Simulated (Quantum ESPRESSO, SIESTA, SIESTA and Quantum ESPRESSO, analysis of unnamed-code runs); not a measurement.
# V_H in MgH2 (P4_2/mnm): how far do the levels depend on the basis, the mesh and the program? (SIESTA and Quantum ESPRESSO)

Question: at which Fermi levels does V_H in MgH2 (P4_2/mnm) change its charge, and how much of the answer depends on the basis, the mesh and the program? The model is a cell of 72 host atoms with 1 H taken out.

Method: SIESTA numerical-orbital DFT, PBEsol, DZP basis, PseudoDojo 0.4.1 potentials converted to PSML; charged supercells in a uniform background, point-charge correction with alignment at far sites, in SIESTA and Quantum ESPRESSO.

## Step 1: Set-up

The cell holds 71 atoms: 24 Mg and 47 H. Its edges and angles: a = 8.975 Å, b = 8.975 Å, c = 9.254 Å, α = 90.0°, β = 90.0°, γ = 90.0°. It derives from MgH2 (space group P4_2/mnm). Nearest the centre at fractional (0.403, 0.597, 0.500): Mg25 at 1.94 Å, Mg61 at 1.98 Å, Mg67 at 1.98 Å, H47 at 2.47 Å, H34 at 2.77 Å, H64 at 2.77 Å, H32 at 2.77 Å, H28 at 2.77 Å.

Structure file:

```xyz
71
Lattice="8.9746 0.0000 0.0000 0.0000 8.9746 0.0000 0.0000 0.0000 9.2545" Properties=species:S:1:pos:R:3 pbc="T T T"
Mg    2.2437    2.2437    1.5424
Mg    0.0000    0.0000    0.0000
H     3.1170    3.1170    0.0000
H     3.6140    0.8733    1.5424
H     1.3703    1.3703    0.0000
H     0.8733    3.6140    1.5424
Mg    2.2437    2.2437    4.6272
Mg    0.0000    0.0000    3.0848
H     3.1170    3.1170    3.0848
H     3.6140    0.8733    4.6272
H     1.3703    1.3703    3.0848
H     0.8733    3.6140    4.6272
Mg    2.2437    2.2437    7.7121
Mg    0.0000    0.0000    6.1697
H     3.1170    3.1170    6.1697
H     3.6140    0.8733    7.7121
H     1.3703    1.3703    6.1697
H     0.8733    3.6140    7.7121
Mg    2.2437    6.7310    1.5424
Mg    0.0000    4.4873    0.0000
H     3.1170    7.6043    0.0000
H     3.6140    5.3606    1.5424
H     1.3703    5.8577    0.0000
H     0.8733    8.1013    1.5424
Mg    2.2437    6.7310    4.6272
Mg    0.0000    4.4873    3.0848
H     3.1170    7.6043    3.0848
H     1.3703    5.8577    3.0848
H     0.8733    8.1013    4.6272
Mg    2.2437    6.7310    7.7121
Mg    0.0000    4.4873    6.1697
H     3.1170    7.6043    6.1697
H     3.6140    5.3606    7.7121
H     1.3703    5.8577    6.1697
H     0.8733    8.1013    7.7121
Mg    6.7310    2.2437    1.5424
Mg    4.4873    0.0000    0.0000
H     7.6043    3.1170    0.0000
H     8.1013    0.8733    1.5424
H     5.8577    1.3703    0.0000
H     5.3606    3.6140    1.5424
Mg    6.7310    2.2437    4.6272
Mg    4.4873    0.0000    3.0848
H     7.6043    3.1170    3.0848
H     8.1013    0.8733    4.6272
H     5.8577    1.3703    3.0848
H     5.3606    3.6140    4.6272
Mg    6.7310    2.2437    7.7121
Mg    4.4873    0.0000    6.1697
H     7.6043    3.1170    6.1697
H     8.1013    0.8733    7.7121
H     5.8577    1.3703    6.1697
H     5.3606    3.6140    7.7121
Mg    6.7310    6.7310    1.5424
Mg    4.4873    4.4873    0.0000
H     7.6043    7.6043    0.0000
H     8.1013    5.3606    1.5424
H     5.8577    5.8577    0.0000
H     5.3606    8.1013    1.5424
Mg    6.7310    6.7310    4.6272
Mg    4.4873    4.4873    3.0848
H     7.6043    7.6043    3.0848
H     8.1013    5.3606    4.6272
H     5.8577    5.8577    3.0848
H     5.3606    8.1013    4.6272
Mg    6.7310    6.7310    7.7121
Mg    4.4873    4.4873    6.1697
H     7.6043    7.6043    6.1697
H     8.1013    5.3606    7.7121
H     5.8577    5.8577    6.1697
H     5.3606    8.1013    7.7121
```

The host's dielectric constants go in as inputs: (4.17, 4.17, 4.22) for the electrons alone, (11.58, 11.58, 8.51) with the ions, from a response run on this crystal (DFPT, PBEsol, Quantum ESPRESSO) at that run's own cell.

The cell's shortest repeat is 9.0 Å.

The primitive cell was relaxed at this level beforehand, to 62.12 Å³.

The defect-free supercell was relaxed beforehand, from displaced atoms: they ended at most 0.03 Å from the sites they started about, so the symmetric structure holds.

## Step 2: Band edges

Levels are counted from the valence top, which comes from the unit cell, dense mesh; the energy of the host comes from the defect-free supercell at the defects' own k-points, so that the host's part of the sampling error cancels.

File host.fdf:

```
SystemName                      MgH2
SystemLabel                     host
NumberOfSpecies                 2
NumberOfAtoms                   6
%block ChemicalSpeciesLabel
  1   12 Mg
  2    1 H
%endblock ChemicalSpeciesLabel
LatticeConstant                 1.0 Ang
%block LatticeVectors
     4.487324000     0.000000000     0.000000000
     0.000000000     4.487324000     0.000000000
     0.000000000     0.000000000     3.084830000
%endblock LatticeVectors
AtomicCoordinatesFormat         Fractional
%block AtomicCoordinatesAndAtomicSpecies
     0.500000000     0.500000000     0.500000000  1
     0.000000000     0.000000000     0.000000000  1
     0.694619109     0.694619109     0.000000000  2
     0.805380891     0.194619109     0.500000000  2
     0.305380891     0.305380891     0.000000000  2
     0.194619109     0.805380891     0.500000000  2
%endblock AtomicCoordinatesAndAtomicSpecies
%block kgrid.MonkhorstPack
    8   0   0  0.00
    0   8   0  0.00
    0   0  10  0.00
%endblock kgrid.MonkhorstPack
XC.Functional                   GGA
XC.Authors                      PBEsol
PAO.BasisSize                   DZP
PAO.EnergyShift                 0.005 Ry
Mesh.Cutoff                     300 Ry
OccupationFunction              FD
ElectronicTemperature           0.01 eV
MaxSCFIterations                150
SCF.MustConverge                true
SCF.Mixer.Method                Pulay
SCF.Mixer.Weight                0.2
SCF.Mixer.History               10
SCF.DM.Tolerance                1.0e-4
SCF.H.Tolerance                 1.0e-3 eV
WriteForces                     true
Charge.Mulliken                 end
```

The run is started by

```
OMP_NUM_THREADS=1 siesta host.fdf > host.out
```

What it wrote:

```text
Version         : 5.4.2

                           ***********************
                           *  WELCOME TO SIESTA  *
                           ***********************

[...]
reinit: Reading from file host.fdf

reinit: -----------------------------------------------------------------------
reinit: System Name: MgH2
reinit: -----------------------------------------------------------------------
reinit: System Label: host
reinit: -----------------------------------------------------------------------

initatom: Reading input for the pseudopotentials and atomic orbitals ----------
Species number:   1 Atomic number:   12 Label: Mg
Species number:   2 Atomic number:    1 Label: H

[... pseudopotential checks and orbital generation ...]

prinput: Basis input

PAO.BasisType split

%block ChemicalSpeciesLabel
    1   12 Mg                      # Species index, atomic number, species label
    2    1 H                       # Species index, atomic number, species label
%endblock ChemicalSpeciesLabel

%block PAO.Basis                 # Define Basis set
# WARNING: This information might be incomplete!
[...]
siesta: Final energy (eV):
siesta:  Band Struct. =    -973.026979
siesta:       Kinetic =    1892.782610
siesta:       Hartree =    1244.065045
siesta:         Exch. =    -431.543144
siesta:         Corr. =     -28.989751
siesta:   Exch.-corr. =    -460.532895
siesta:  Ion-electron =   -4752.575499
siesta:       Ion-ion =   -1213.191172
siesta:         Total =   -3289.451912
siesta:         Fermi =      -4.779862
[...]
siesta: Stress tensor (static) (eV/Ang**3):
siesta:    -0.000104    0.000000   -0.000000
siesta:     0.000000   -0.000104    0.000000
siesta:    -0.000000    0.000000   -0.000622
[...]
siesta: Cell volume =         62.116373 Ang**3
[...]
siesta: Pressure (static):
siesta:                Solid            Molecule  Units
siesta:           0.00000302          0.00000327  Ry/Bohr**3
siesta:           0.00027699          0.00030021  eV/Ang**3
siesta:           0.44378366          0.48099316  kBar
[...]
mulliken: Qtot =       24.000

Mulliken Atomic Populations:
Atom #   charge [q] valence [e]  Species
     1     0.751268    9.248732  Mg
     2     0.751268    9.248732  Mg
     3    -0.375634    1.375634  H
     4    -0.375634    1.375634  H
     5    -0.375634    1.375634  H
     6    -0.375634    1.375634  H
 Total     0.000000

Job completed
```

Wall time 18 s (1 MPI rank of Intel Xeon Platinum 8259CL at 2.50GHz (Skylake/Cascade Lake), shared host); peak memory 0.2 GiB.

The gap at this level is 3.26 eV.

Test of the sampling: at one point at (¼, ¼, ¼) the host's energy lies under 1 meV an atom below its value on the primitive cell's dense mesh, close enough for the relaxations.

(Part 1 of 6 ends here.)

[Logs are printed without paths, hosts, clocks, repeated set-up lines and the standing remarks that a program may print on its own settings, such as how far it seeks lower states.]

[Hosts, paths, dates, database ids (printed as entryN), source tags and the programs' standing remarks are cut or masked in the printed files.]

[For some hosts the program warned that the k-mesh of the response run may be too coarse for force constants and the static dielectric constant; such warnings are not shown here.]

[Charge tables in the logs are Mulliken or Hirshfeld populations, whose sizes and signs can differ; where basis functions stand at a vacancy, SIESTA counts their charge against the missing atom's valence.]

[In relaxation paths of CP2K, step 0 can be the structure after the first move, since the trajectory file begins there, and the last row can be the final structure solved once more.]

[This study's Quantum ESPRESSO runs used version 7.5.]
